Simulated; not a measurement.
**Optical response of a layer of MoSeS (model structure)**

A sheet has no bulk dielectric constant, so the results for MoSeS (model structure) are given per area. The cell was made here by substitution or stacking, whether or not such a phase is known.

Method: DFT, PBE, plane-wave PAW, default files, scalar-relativistic, independent-particle optical response without local fields.

## 1. Starting point

The cell holds 3 atoms: 1 Mo, 1 Se and 1 S. Its edges and angles: a = 3.289 Å, b = 3.289 Å, c = 30.142 Å, α = 90.0°, β = 90.0°, γ = 60.0°. The S of the upper face replaced by Se in a single layer of MoS2. Vacuum lies along c. The height across the vacuum is the one that the program set for its solve, not the one typed.

## 2. Relaxation

Spectra hang on bond lengths, so the cell is first brought to its minimum.

This step: DFT, PBE, plane-wave PAW, default files, scalar-relativistic, relaxation.

Contents of input.yaml:

```yaml
crystal:
  lattice:
    - [3.28860577, 0.0, 0.0]
    - [1.64430288, 2.84801614, 0.0]
    - [0.0, 0.0, 19.05749833]
  atoms:
    - { symbol: Mo, position: [0.33333333, 0.33333333, 0.5] }
    - { symbol: Se, position: [0.66666667, 0.66666667, 0.58319284] }
    - { symbol: S, position: [0.0, 0.0, 0.41680716] }
  periodic: [true, true, false]
kpoints:
  mp_grid: { grid: [9, 9, 1] }
scf:
  occupations: { method: fermi_dirac, width: 0.05 }
hamiltonian:
  xc: pbe
  pseudopotentials: { kind: paw }
output:
  forces: true
  stress: true
relax:
  f_tol: 0.02
  max_steps: 50
  cell: {}
```

Started as:

```console
dft run input.yaml --threads 4 --pin off --max-ram 8192MiB --backend cpu --events-out ev --progress --plain --runs-dir out
```

Numbers of over 12 decimals in the logs are rounded to 6 here.

The program printed:

```text
Warning: crystal.periodic: the lattice vector that does not repeat stood 0.000° off the slab's normal, 19.057 Å along it as the deck builds it. The run solves the slab on a vector along the normal, 30.142 Å long, with every atom where it was (on the deck's vector they left 15.89 Å outside them, and the widest stretch free of ions among them is 1.59 Å). A fractional position that the run reports is one of the run's ce [...]
crystal.periodic: the lattice vector that does not repeat stood 0.000° off the slab's normal, 19.057 Å along it as the deck builds it. The run solves the slab on a vector along the normal, 30.142 Å long, with every atom where it was (on the deck's vector they left 15.89 Å outside them, and the widest stretch free of ions among them is 1.59 Å). A fractional position that the run reports is one of the run's cell, which [...]
Engine: dft, x86_64-unknown-linux-gnu
Pseudopotentials: kind: paw
Pseudopotential: Mo, paw, valence charge 14, recommended cutoff 420 eV (normal), Mo.paw
Pseudopotential: Se, paw, valence charge 16, recommended cutoff 420 eV (normal), Se.paw
Pseudopotential: S, paw, valence charge 6, recommended cutoff 420 eV (normal), S.paw
Functional definition: PBE
  parameter kappa = 0.804
  parameter beta = 0.066725
  exchange = pbe_x(kappa = kappa, mu = beta*pi^2/3)
  correlation = pbe_c(beta = beta)
Crystal: 3 atoms, lattice volume = 282.308 Å³
Basis set: ecut = 420 eV, 5609 PW (Γ), exchange–correlation on 48×48×432 points (8 copies of the dense FFT grid, shifted against one another)
Bands: 22, of which v1, the nominal top of the filled ones, is band 18 counted from 1 (17 counted from 0)
Symmetry: 6 space group operations
Space group: P3m1 (ITA 156), of the structure as read, at distance tolerance 6.6e-5 Å
k-points: 12 of 81 (time reversal used)
Non-local potential: Mo, projectors of the file, l = 0: 3, l = 1: 2, l = 2: 2, l = 3: 1
Non-local potential: Se, projectors of the file, l = 0: 2, l = 1: 2, l = 2: 3, l = 3: 1
Non-local potential: S, projectors of the file, l = 0: 2, l = 1: 2, l = 2: 2
PAW form: soft (Blöchl's): semilocal exchange-correlation on the pseudo side does not see the compensation charge
PAW one-centre angular grid: Mo, 590 points (default); XC on 64 Gauss nodes
PAW one-centre angular grid: Se, 590 points (default); XC on 64 Gauss nodes
PAW one-centre angular grid: S, 110 points (default); XC on 64 Gauss nodes
Initial density: superposition of atomic densities (neutral atoms: chi_scale 0, normalization atom), corrected by the library's trained network
Initial wavefunctions: pseudopotential atomic-orbital guess
Functional: x = pbe(κ = 0.804, μ = 0.219515), c = pbe(β = 0.066725)
SCF iter   1: F=—  HF=-11328.591614 eV  |F-HF|=—  |Δ(HF+E_count)|=         —  Δρ=3.17e-3  dr2=1.21e-1  ethr=1.77e-3  ⟨swp⟩=12.8  Hψ=2075  notcnv=0
preconditioner: auto → LDOS  [insulator: Δε(μ)=0.270 eV  Ē_g=7.641 eV  σ=0.050 eV  W_gap=0.85  n_scr=18 (ndim 8)  ℏωp=9.4 eV  f_vac=0.769  D(μ)=0.42/eV (n_scr^D=4)  ε∞_Penn≈2.5  β→1.0]
SCF iter   2: F=—  HF=-11328.595520 eV  |F-HF|=—  |Δ(HF+E_count)|=   3.91e-3  Δρ=2.29e-3  dr2=1.48e-1  ethr=3.35e-4  ⟨swp⟩=4.4  Hψ=636  notcnv=0
SCF iter   3: F=—  HF=-11328.581171 eV  |F-HF|=—  |Δ(HF+E_count)|=   1.43e-2  Δρ=2.90e-4  dr2=6.12e-4  ethr=3.35e-4  ⟨swp⟩=2.7  Hψ=364  notcnv=0
SCF iter   4: F=—  HF=-11328.581444 eV  |F-HF|=—  |Δ(HF+E_count)|=   2.72e-4  Δρ=2.05e-4  dr2=1.61e-4  ethr=1.70e-6  ⟨swp⟩=3.7  Hψ=609  notcnv=0
SCF iter   5: F=—  HF=-11328.581416 eV  |F-HF|=—  |Δ(HF+E_count)|=   2.74e-5  Δρ=5.13e-5  dr2=1.11e-5  ethr=4.46e-7  ⟨swp⟩=3.1  Hψ=499  notcnv=0
SCF iter   6: F=—  HF=-11328.581429 eV  |F-HF|=—  |Δ(HF+E_count)|=   1.32e-5  Δρ=3.21e-5  dr2=1.02e-5  ethr=3.10e-8  ⟨swp⟩=3.1  Hψ=570  notcnv=0
SCF iter   7: F=—  HF=-11328.581428 eV  |F-HF|=—  |Δ(HF+E_count)|=   1.24e-6  Δρ=1.08e-5  dr2=5.37e-7  ethr=2.83e-8  ⟨swp⟩=2.2  Hψ=354  notcnv=0
SCF iter   8: F=-11328.581428 eV  HF=-11328.581428 eV  |F-HF|=3.07e-9  |Δ(HF+E_count)|=   6.11e-9  Δρ=2.25e-6  dr2=2.55e-8  ethr=2.78e-10  ⟨swp⟩=8.0  Hψ=1353  notcnv=0
SCF 1 converged in 8 iterations: F = -11328.581428 eV  dr2 = 2.55e-8
  greatest PAW one-centre occupation: 1.000 electrons in one spin orbital (limit 2), on the Se atom at site 1 (counted from 0), in its partial waves of l = 2
relax step   1: F+E_penalty+E_count = -11328.58142820 eV  Δ(F+E_penalty+E_count) = +0.000e0 eV  max|allowed force component| = 2.476e0 eV/Å  Δτ_max = 0.0000 Å  P = +0.779 N/m  Ω = 282.308 Å³  fix = [c, alpha, beta]  reactions: c +0.000 N/m  (8 SCF iters, dr2 threshold 1.00e-7 eV, accepted)
Crystal: 3 atoms, lattice volume = 275.290 Å³
Basis set: ecut = 420 eV, 5489 PW (Γ), exchange–correlation on 48×48×432 points (8 copies of the dense FFT grid, shifted against one another)
Initial density: handed on by an earlier stage of this run
Initial wavefunctions: those handed on with the density
iter 1 solved again at ethr=2.27e-4 eV; its pass at ethr=3.10e-3 eV (dr2=8.17e-2 eV) is discarded
SCF iter   1: F=—  HF=-11328.762966 eV  |F-HF|=—  |Δ(HF+E_count)|=         —  Δρ=4.66e-3  dr2=8.30e-2  ethr=2.27e-4  ⟨swp⟩=2.2  Hψ=2141  notcnv=0
preconditioner: auto → LDOS  [insulator: Δε(μ)=0.385 eV  Ē_g=7.533 eV  σ=0.050 eV  W_gap=0.74  n_scr=18 (ndim 8)  ℏωp=9.5 eV  f_vac=0.762  D(μ)=0.81/eV (n_scr^D=6)  ε∞_Penn≈2.6  β→1.0]
SCF iter   2: F=—  HF=-11328.762321 eV  |F-HF|=—  |Δ(HF+E_count)|=   6.45e-4  Δρ=3.32e-3  dr2=7.51e-2  ethr=2.27e-4  ⟨swp⟩=3.5  Hψ=591  notcnv=0
SCF iter   3: F=—  HF=-11328.750826 eV  |F-HF|=—  |Δ(HF+E_count)|=   1.15e-2  Δρ=7.23e-4  dr2=3.61e-3  ethr=2.09e-4  ⟨swp⟩=2.4  Hψ=425  notcnv=0
SCF iter   4: F=—  HF=-11328.750899 eV  |F-HF|=—  |Δ(HF+E_count)|=   7.21e-5  Δρ=2.28e-4  dr2=2.19e-4  ethr=1.00e-5  ⟨swp⟩=3.2  Hψ=527  notcnv=0
SCF iter   5: F=—  HF=-11328.750798 eV  |F-HF|=—  |Δ(HF+E_count)|=   1.01e-4  Δρ=6.55e-5  dr2=1.12e-5  ethr=6.09e-7  ⟨swp⟩=3.6  Hψ=563  notcnv=0
SCF iter   6: F=—  HF=-11328.750800 eV  |F-HF|=—  |Δ(HF+E_count)|=   1.75e-6  Δρ=1.71e-5  dr2=1.63e-6  ethr=3.12e-8  ⟨swp⟩=3.5  Hψ=598  notcnv=0
SCF iter   7: F=-11328.750800 eV  HF=-11328.750800 eV  |F-HF|=3.34e-8  |Δ(HF+E_count)|=   2.71e-7  Δρ=4.07e-6  dr2=7.32e-8  ethr=8.33e-10  ⟨swp⟩=7.6  Hψ=1281  notcnv=0
SCF 2 converged in 7 iterations: F = -11328.750800 eV  dr2 = 7.32e-8
relax step   2: F+E_penalty+E_count = -11328.75079989 eV  Δ(F+E_penalty+E_count) = -1.694e-1 eV  max|allowed force component| = 4.768e-1 eV/Å  Δτ_max = 0.1382 Å  P = -1.763 N/m  Ω = 275.290 Å³  energy of the carried Pulay correction = +1.807e-4 eV  fix = [c, alpha, beta]  reactions: c -0.000 N/m  (7 SCF iters, dr2 threshold 3.00e-7 eV, accepted)
Crystal: 3 atoms, lattice volume = 271.865 Å³
Basis set: ecut = 420 eV, 5417 PW (Γ), exchange–correlation on 48×48×432 points (8 copies of the dense FFT grid, shifted against one another)
iter 1 solved again at ethr=3.20e-5 eV; its pass at ethr=3.10e-3 eV (dr2=1.15e-2 eV) is discarded
SCF iter   1: F=—  HF=-11328.764122 eV  |F-HF|=—  |Δ(HF+E_count)|=         —  Δρ=1.20e-3  dr2=1.28e-2  ethr=3.20e-5  ⟨swp⟩=2.2  Hψ=1942  notcnv=0
preconditioner: auto → LDOS  [insulator: Δε(μ)=0.411 eV  Ē_g=7.659 eV  σ=0.050 eV  W_gap=0.75  n_scr=18 (ndim 8)  ℏωp=9.6 eV  f_vac=0.765  D(μ)=0.81/eV (n_scr^D=6)  ε∞_Penn≈2.6  β→1.0]
SCF iter   2: F=—  HF=-11328.764285 eV  |F-HF|=—  |Δ(HF+E_count)|=   1.62e-4  Δρ=1.17e-3  dr2=1.43e-2  ethr=3.20e-5  ⟨swp⟩=2.1  Hψ=403  notcnv=0
SCF iter   3: F=—  HF=-11328.762577 eV  |F-HF|=—  |Δ(HF+E_count)|=   1.71e-3  Δρ=1.16e-4  dr2=5.20e-5  ethr=3.20e-5  ⟨swp⟩=2.0  Hψ=339  notcnv=0
SCF iter   4: F=—  HF=-11328.762658 eV  |F-HF|=—  |Δ(HF+E_count)|=   8.13e-5  Δρ=7.36e-5  dr2=4.38e-5  ethr=1.45e-7  ⟨swp⟩=3.5  Hψ=601  notcnv=0
SCF iter   5: F=—  HF=-11328.762649 eV  |F-HF|=—  |Δ(HF+E_count)|=   9.39e-6  Δρ=2.76e-5  dr2=3.99e-6  ethr=1.22e-7  ⟨swp⟩=2.9  Hψ=407  notcnv=0
SCF iter   6: F=—  HF=-11328.762649 eV  |F-HF|=—  |Δ(HF+E_count)|=   8.67e-7  Δρ=1.69e-5  dr2=3.40e-6  ethr=1.11e-8  ⟨swp⟩=3.6  Hψ=620  notcnv=0
SCF iter   7: F=—  HF=-11328.762649 eV  |F-HF|=—  |Δ(HF+E_count)|=   4.42e-7  Δρ=8.76e-6  dr2=7.84e-7  ethr=9.44e-9  ⟨swp⟩=1.7  Hψ=320  notcnv=0
SCF iter   8: F=-11328.762649 eV  HF=-11328.762649 eV  |F-HF|=1.08e-8  |Δ(HF+E_count)|=   7.65e-8  Δρ=1.40e-6  dr2=1.46e-8  ethr=8.33e-10  ⟨swp⟩=7.0  Hψ=1196  notcnv=0
SCF 3 converged in 8 iterations: F = -11328.762649 eV  dr2 = 1.46e-8
relax step   3: F+E_penalty+E_count = -11328.76264888 eV  Δ(F+E_penalty+E_count) = -1.185e-2 eV  max|allowed force component| = 3.274e-1 eV/Å  Δτ_max = 0.0279 Å  P = +0.268 N/m  Ω = 271.865 Å³  energy of the carried Pulay correction = +2.706e-4 eV  fix = [c, alpha, beta]  reactions: c +0.000 N/m  (8 SCF iters, dr2 threshold 3.00e-7 eV, accepted)
[...]
relax step   4: F+E_penalty+E_count = -11328.76639816 eV  Δ(F+E_penalty+E_count) = -3.749e-3 eV  max|allowed force component| = 1.697e-2 eV/Å  Δτ_max = 0.0146 Å  P = -0.036 N/m  Ω = 271.429 Å³  energy of the carried Pulay correction = +2.821e-4 eV  fix = [c, alpha, beta]  reactions: c -0.000 N/m  (5 SCF iters, dr2 threshold 3.00e-7 eV, accepted)
Initial wavefunctions: pseudopotential atomic-orbital guess (no wavefunctions were taken with the density)
iter 1 solved again at ethr=6.96e-8 eV; its pass at ethr=3.10e-3 eV (dr2=2.51e-5 eV) is discarded
SCF iter   1: F=—  HF=-11328.766150 eV  |F-HF|=—  |Δ(HF+E_count)|=         —  Δρ=2.43e-5  dr2=2.78e-7  ethr=6.96e-8  ⟨swp⟩=6.7  Hψ=3367  notcnv=0
preconditioner: auto → LDOS  [insulator: Δε(μ)=0.387 eV  Ē_g=7.644 eV  σ=0.050 eV  W_gap=0.73  n_scr=18 (ndim 8)  ℏωp=9.6 eV  f_vac=0.764  D(μ)=0.79/eV (n_scr^D=6)  ε∞_Penn≈2.6  β→1.0]
SCF iter   2: F=—  HF=-11328.766114 eV  |F-HF|=—  |Δ(HF+E_count)|=   3.62e-5  Δρ=4.85e-6  dr2=9.95e-8  ethr=7.73e-10  ⟨swp⟩=3.9  Hψ=653  notcnv=0
SCF iter   3: F=—  HF=-11328.766114 eV  |F-HF|=—  |Δ(HF+E_count)|=   3.97e-8  Δρ=1.98e-6  dr2=2.28e-8  ethr=2.76e-10  ⟨swp⟩=3.1  Hψ=555  notcnv=0
SCF iter   4: F=—  HF=-11328.766114 eV  |F-HF|=—  |Δ(HF+E_count)|=  6.20e-10  Δρ=5.56e-7  dr2=1.09e-9  ethr=6.34e-11  ⟨swp⟩=4.1  Hψ=670  notcnv=0
SCF iter   5: F=—  HF=-11328.766114 eV  |F-HF|=—  |Δ(HF+E_count)|=  8.77e-10  Δρ=1.22e-7  dr2=2.39e-11  ethr=3.02e-12  ⟨swp⟩=2.9  Hψ=562  notcnv=0
SCF iter   6: F=-11328.766114 eV  HF=-11328.766114 eV  |F-HF|=1.46e-11  |Δ(HF+E_count)|=  2.95e-10  Δρ=3.76e-8  dr2=3.99e-12  ethr=1.00e-12  ⟨swp⟩=10.8  Hψ=1802  notcnv=0
SCF 5 converged in 6 iterations: F = -11328.766114 eV  dr2 = 3.99e-12
relax step   5: F+E_penalty+E_count = -11328.76611406 eV  Δ(F+E_penalty+E_count) = +2.841e-4 eV  max|allowed force component| = 1.692e-2 eV/Å  Δτ_max = 0.0000 Å  P = -0.036 N/m  Ω = 271.429 Å³  fix = [c, alpha, beta]  reactions: c -0.000 N/m  stress off target by 3.59e-2 N/m on what of the cell is left free  SCF on the basis re-selected at this cell (its energy is not comparable with the rows above)  (6 SCF iters)
basis re-selected at this cell: Δ(F+E_penalty+E_count) = +2.841e-4 eV, ΔP = +0.000 N/m vs the last step (what re-selecting the basis moved, of the pressure what is left beyond the Pulay correction that the steps carried, after the strain that the cell walked since its last selection, with what the two solves' SCF thresholds leave and, on support functions, any second-order correction that the steps lacked; it is no m [...]
SCF converged after 6 iterations
Free energy (F): -11328.766114 eV
Harris-Foulkes:  -11328.766114 eV  (|F-HF|=1.46e-11)
Internal energy: -11328.759140 eV  (E = F + TS)
E sigma→0 (E₀):  -11328.762627 eV
Entropy (-TS):   -0.006974 eV (-2.325 meV/atom)
Fermi energy:    -4.801484 eV
--- Per-component energies (eV) ---
  E_band       = -1097.731848
  E_kinetic    = 665.923822
  E_local      = -81686.411016  (includes V_loc(G=0)·N_el)
  E_nonlocal   = -423.950821
  E_hartree    = 40345.712572
  E_xc         = -384.615665
  E_vxc        = -414.395624  (∫ρ·V_xc dr)
  E_paw        = -5713.051661  (= ΣΔE_a)
  E_vpaw       = 69.677257  (= ΣTr[D̂ρ^β])
  E_aug_tail   = -0.000549  (compensation charges beyond the density's cutoff)
  E_ewald      = 35867.634177
  E_smearing   = -0.006974  (= −TS)
  E_closure    = -0.000000  (closes the sum)
  Σ components = -11328.766114   (vs F -11328.766114, Δ=0.00e0)
--- Forces (eV/Å), atoms counted from 1 ---
  atom   1  Mo    -0.00000000     0.00000000     0.01691632
  atom   2  Se    -0.00000000    -0.00000000    -0.00756537
  atom   3  S     -0.00000000    -0.00000000    -0.00934966
  max |Σ_I F_I| component: 1.30e-6 eV/Å
--- 2D stress c σ (N/m, compression-positive) ---
       -0.035859       0.000000      -0.000000
        0.000000      -0.035859      -0.000000
       -0.000000      -0.000000      -0.000000
  P = ½ c Tr σ = -0.0359 N/m
--- Relaxed structure (4 steps of the walk, 4 accepted, 1 SCFs on fresh bases) ---
  F+E_penalty+E_count = -11328.76611406 eV   max|allowed force component| = 1.692e-2 eV/Å   (the final SCF, on the basis selected at the relaxed cell)
  cell:  # Å, volume = 271.4290 Å³
    - [3.224618, 2.830582665451225e-9, 0]
    - [1.612309, 2.792601, 0]
    - [0, 0, 30.141790]
  atoms:
    - { symbol: Mo, position: [0.333333, 0.333333, 0.313492] }
    - { symbol: Se, position: [0.666667, 0.666667, 0.372588] }
    - { symbol: S, position: [0, -4.1310962104489853e-19, 0.262313] }
```

Elapsed: 7.7 s, on 4 threads of Intel Xeon Platinum 8375C at 2.90GHz (Ice Lake), shared host; peak memory 0.64 GiB.

With the open boundary the program solves in a cell lengthened to 30.1 Å along the normal; volumes below are of that cell.

The steps of the relaxation:

```
step  energy less that of the first step (eV)  largest force component (eV/Å)  volume (Å³)
   1                                   0.0000                          2.4761       282.31
   2                                  -0.1694                          0.4768       275.29
   3                                  -0.1812                          0.3274       271.87
   4                                  -0.1850                          0.0170       271.43
  5*                                  -0.1847                          0.0169       271.43
```

Relaxation steps marked * repeat the geometry before them on a plane-wave basis chosen anew for their cell, so energy and pressure can jump there.

Forces are held to the 6 operations that the run works with; a distortion that breaks them can't arise in this run.

```
cell as run  before  after  change
      a (Å)   3.289  3.225  -1.9 %
      b (Å)   3.289  3.225  -1.9 %
```

The atoms that moved most (Å, along periodic axes as changes of fractional coordinates times the final cell, across vacuum about the mean position):

```
atom     dx     dy      dz  length
 Se2  0.000  0.000   0.116   0.116
 Mo1  0.000  0.000  -0.080   0.080
  S3  0.000  0.000  -0.037   0.037
```

The relaxed structure:

```xyz
3
Lattice="3.2246 0.0000 0.0000 1.6123 2.7926 0.0000 0.0000 0.0000 30.1418" Properties=species:S:1:pos:R:3
Mo    1.6123    0.9309    9.4492
Se    3.2246    1.8617   11.2305
S     0.0000    0.0000    7.9066
```

The relaxation ends with a largest force component of 0.017 eV/Å.

## 3. Ground state and bands

First the ground state: is it a metal or has it a gap?

This step: DFT, PBE, plane-wave PAW, default files, scalar-relativistic, ground state.

Contents of input.yaml:

```yaml
crystal:
  lattice:
    - [3.2246179832, 2.8e-09, 0.0]
    - [1.6123089892, 2.7926010924, 0.0]
    - [0.0, 0.0, 30.1417896375]
  atoms:
    - { symbol: Mo, position: [0.3333333333, 0.3333333333, 0.3134917205] }
    - { symbol: Se, position: [0.6666666667, 0.6666666667, 0.3725875172] }
    - { symbol: S, position: [0.0, 0.0, 0.2623132711] }
  periodic: [true, true, false]
kpoints:
  mp_grid: { grid: [9, 9, 1] }
  band_path:
    path:
      - [0.0, 0.0, 0.0]
      - [0.0, -0.5, 0.0]
      - [0.33333333, -0.33333333, 0.0]
      - [0.0, 0.0, 0.0]
    npoints: 20
scf:
  occupations: { method: fermi_dirac, width: 0.05 }
  n_extra_bands: 7
hamiltonian:
  xc: pbe
  pseudopotentials: { kind: paw }
output:
  forces: true
  stress: true
  populations: true
  write_bands: true
```

The program printed:

```text
[...]
Crystal: 3 atoms, lattice volume = 271.429 Å³
Basis set: ecut = 420 eV, 5369 PW (Γ), exchange–correlation on 48×48×432 points (8 copies of the dense FFT grid, shifted against one another)
Bands: 25, of which v1, the nominal top of the filled ones, is band 18 counted from 1 (17 counted from 0)
Symmetry: 6 space group operations
[...]
k-points: 12 of 81 (time reversal used)
[...]
SCF iter   1: F=—  HF=-11328.773078 eV  |F-HF|=—  |Δ(HF+E_count)|=         —  Δρ=2.36e-3  dr2=1.26e-1  ethr=1.77e-3  ⟨swp⟩=14.0  Hψ=2513  notcnv=0  defer=5
[...]
SCF iter   7: F=-11328.766114 eV  HF=-11328.766114 eV  |F-HF|=5.50e-8  |Δ(HF+E_count)|=   6.09e-8  Δρ=2.84e-6  dr2=2.52e-8  ethr=2.78e-10  ⟨swp⟩=18.6  Hψ=2251  notcnv=0
SCF 1 converged in 7 iterations: F = -11328.766114 eV  dr2 = 2.52e-8
[...]
NSCF: frozen V_eff on 61 k-points
SCF converged after 7 iterations
Free energy (F): -11328.766114 eV
[...]
Internal energy: -11328.759140 eV  (E = F + TS)
E sigma→0 (E₀):  -11328.762627 eV
Entropy (-TS):   -0.006974 eV (-2.325 meV/atom)
Fermi energy:    -4.801423 eV
[...]
--- Forces (eV/Å), atoms counted from 1 ---
  atom   1  Mo    -0.00000000     0.00000000     0.01686538
  atom   2  Se    -0.00000000    -0.00000000    -0.00753938
  atom   3  S      0.00000000    -0.00000000    -0.00938664
  max |Σ_I F_I| component: 6.06e-5 eV/Å
--- 2D stress c σ (N/m, compression-positive) ---
       -0.035617       0.000000       0.000000
        0.000000      -0.035617       0.000000
        0.000000       0.000000       0.000000
  P = ½ c Tr σ = -0.0356 N/m
--- Band table (eV; the first three rows and the last of 12) ---
  k-point 0: bands = [... 14 lower, -7.9869, -5.8007, -5.6337, -5.6337, -4.5272, -4.5272, -1.5929, -1.5929, ... 3 higher]
  k-point 1: bands = [... 14 lower, -7.4622, -6.5167, -6.0391, -5.7800, -4.5285, -4.1847, -2.2602, -1.7050, ... 3 higher]
  k-point 2: bands = [... 14 lower, -8.1668, -7.1890, -6.3963, -6.0648, -4.4862, -3.9326, -2.5618, -1.7619, ... 3 higher]
  k-point 11: bands = [... 14 lower, -8.6160, -8.5956, -8.5752, -4.6003, -4.3818, -3.9741, -1.7622, -1.7614, ... 3 higher]
  the weakly bound empty levels are not read free of the cell's end (no_gap_told)
--- Löwdin populations: 3 sites ---
  site symbol       q [e]
     0     Mo     13.6847
     1     Se     16.0580
     2      S      6.0751
  spilling = 0.005061 (of n_electrons = 36.000000)
```

Run time: 5.1 s. Hardware: 4 threads; peak memory 0.72 GiB; 19 s of CPU time.

The column dr2 measures how far the density is from self-consistency, as an energy; F and HF (Harris–Foulkes) agree once it is small.

Read-outs, printed or worked out from the files:

```
free energy         : -11328.7661 eV
Fermi energy        : -4.801 eV
electrons           : 36
symmetry operations : 6
gap on the path     : 0 eV
```

There are states at the Fermi level within the smearing, so the occupations stay smeared and the carriers get a Drude term. The cell is left with forces up to 0.02 eV/Å after its relaxation.

Electronic bands along the path, in eV, zero at the Fermi level; # counts the bands kept:

```
  point     #4     #5     #6     #7    #8    #9   #10   #11
      Γ  -3.19  -1.00  -0.83  -0.83  0.27  0.27  3.21  3.21
halfway  -3.39  -2.48  -1.60  -1.40  0.38  0.88  2.36  3.06
      M  -3.77  -2.91  -2.02  -1.30  1.07  1.58  3.21  3.73
halfway  -4.06  -3.50  -2.93  -0.68  0.92  1.36  2.44  3.71
      K  -3.81  -3.79  -3.77   0.20  0.42  0.83  3.04  3.04
halfway  -3.54  -2.93  -2.13  -0.80  0.07  1.09  2.17  3.07
      Γ  -3.19  -1.00  -0.83  -0.83  0.27  0.27  3.21  3.21
```

(Part 1 of 2 ends here.)

[Logs are printed without paths, hosts, clocks, repeated set-up lines and the standing remarks that a program may print on its own settings, such as how far it seeks lower states.]

[Hosts, paths, dates, database ids (printed as entryN), source tags and the programs' standing remarks are cut or masked in the printed files.]
